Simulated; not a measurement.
## InAs (F-43m): optical mode 2, singlet against strain, fitted and tested on a withheld row

The database entry behind the starting cell differs from later determinations by our own check (about 0.4 % short), so it need not match the best structure at ambient conditions.

System: InAs (F-43m), 1 As and 1 In in the cell. From the study “InAs (F-43m) under biaxial strain in the (111) plane”.

Method: DFT LDA, scalar-relativistic, plane waves, PAW; PAW set soft_1. Settings shared by all rows: cutoff 420 eV, 12×12×12 k-mesh, Gaussian occupations. These are harmonic frequencies at zero temperature: anharmonic shifts, linewidths and thermal expansion are left out. The PAW files were made for PBE; the program adapts parts of them to the functional of the run, but their partial waves stay those of PBE, an approximation that was not tested in this session. Only the zone centre was solved, so an instability at another wavevector cannot show here. The k mesh is shifted off Γ, so the gap on the mesh misses a band edge that lies there. The shift also lowers the symmetry that the program can use, which splits degenerate modes slightly; labels are left out.

Optical modes are counted from below at rest and tracked from member to member by their patterns, and modes that stay within 0.3 cm⁻¹ of each other stand once; labels, where given, are those at rest; the edges not held and the atoms are relaxed in each cell; all runs use 12×12×12 k points and Gaussian smearing of 0.015 eV.

Results; the value marked ? is withheld:

```tsv
strain (%)	optical mode 2, singlet (cm⁻¹)
-4	228.02
-3	224.24
-2	220.87
-1	?
0	215.26
1	213.11
2	211.19
3	209.55
4	208.12
```

Choose a law, fit it, and give the withheld optical mode 2, singlet (strain = -1 %).

**Law.** A mode that keeps its pattern shifts smoothly with strain, linearly at first; a cubic holds the slope and its change. In symbols, ω = c0 + c1 x + c2 x² + c3 x³, x in %, with optical mode 2, singlet in cm⁻¹.

**Fit.** Least squares on 8 rows gives c0 = 215.321, c1 = -2.3953, c2 = 0.17283 and c3 = -0.0057826.

```tsv
strain (%)	computed	fit	computed − fit
-4	228.02	228.038	-0.018
-3	224.24	224.219	0.021
-2	220.87	220.849	0.021
0	215.26	215.321	-0.061
1	213.11	213.093	0.017
2	211.19	211.175	0.015
3	209.55	209.534	0.016
4	208.12	208.135	-0.015
```

At zero strain the mode shifts by -2.4 cm⁻¹, or -1.11 %, for each percent of strain.

**Prediction.** At strain = -1 % the law predicts 217.895 cm⁻¹. The computed value is 217.91 cm⁻¹, 0.015 above the prediction (under 0.1 % of it). The row lies between fitted rows, so this is an interpolation. The miss is smaller than the rms residual of the fit, 0.027.

Wall times in the study that this comes from, which may hold more runs than are used here (LDA, InAs, 2 atoms, k-mesh 12×12×12, cutoff 420 eV), all on 4 threads of Arm Neoverse V1, shared host:

| run | runs | wall time |
| --- | --- | --- |
| cell relaxation | 10 | 8.9 to 30 s each |
| DFPT phonons | 9 | 40 to 46 s each |

[Logs are printed without paths, hosts, clocks, repeated set-up lines and the standing remarks that a program may print on its own settings, such as how far it seeks lower states.]

[Hosts, paths, dates, database ids (printed as entryN), source tags and the programs' standing remarks are cut or masked in the printed files.]
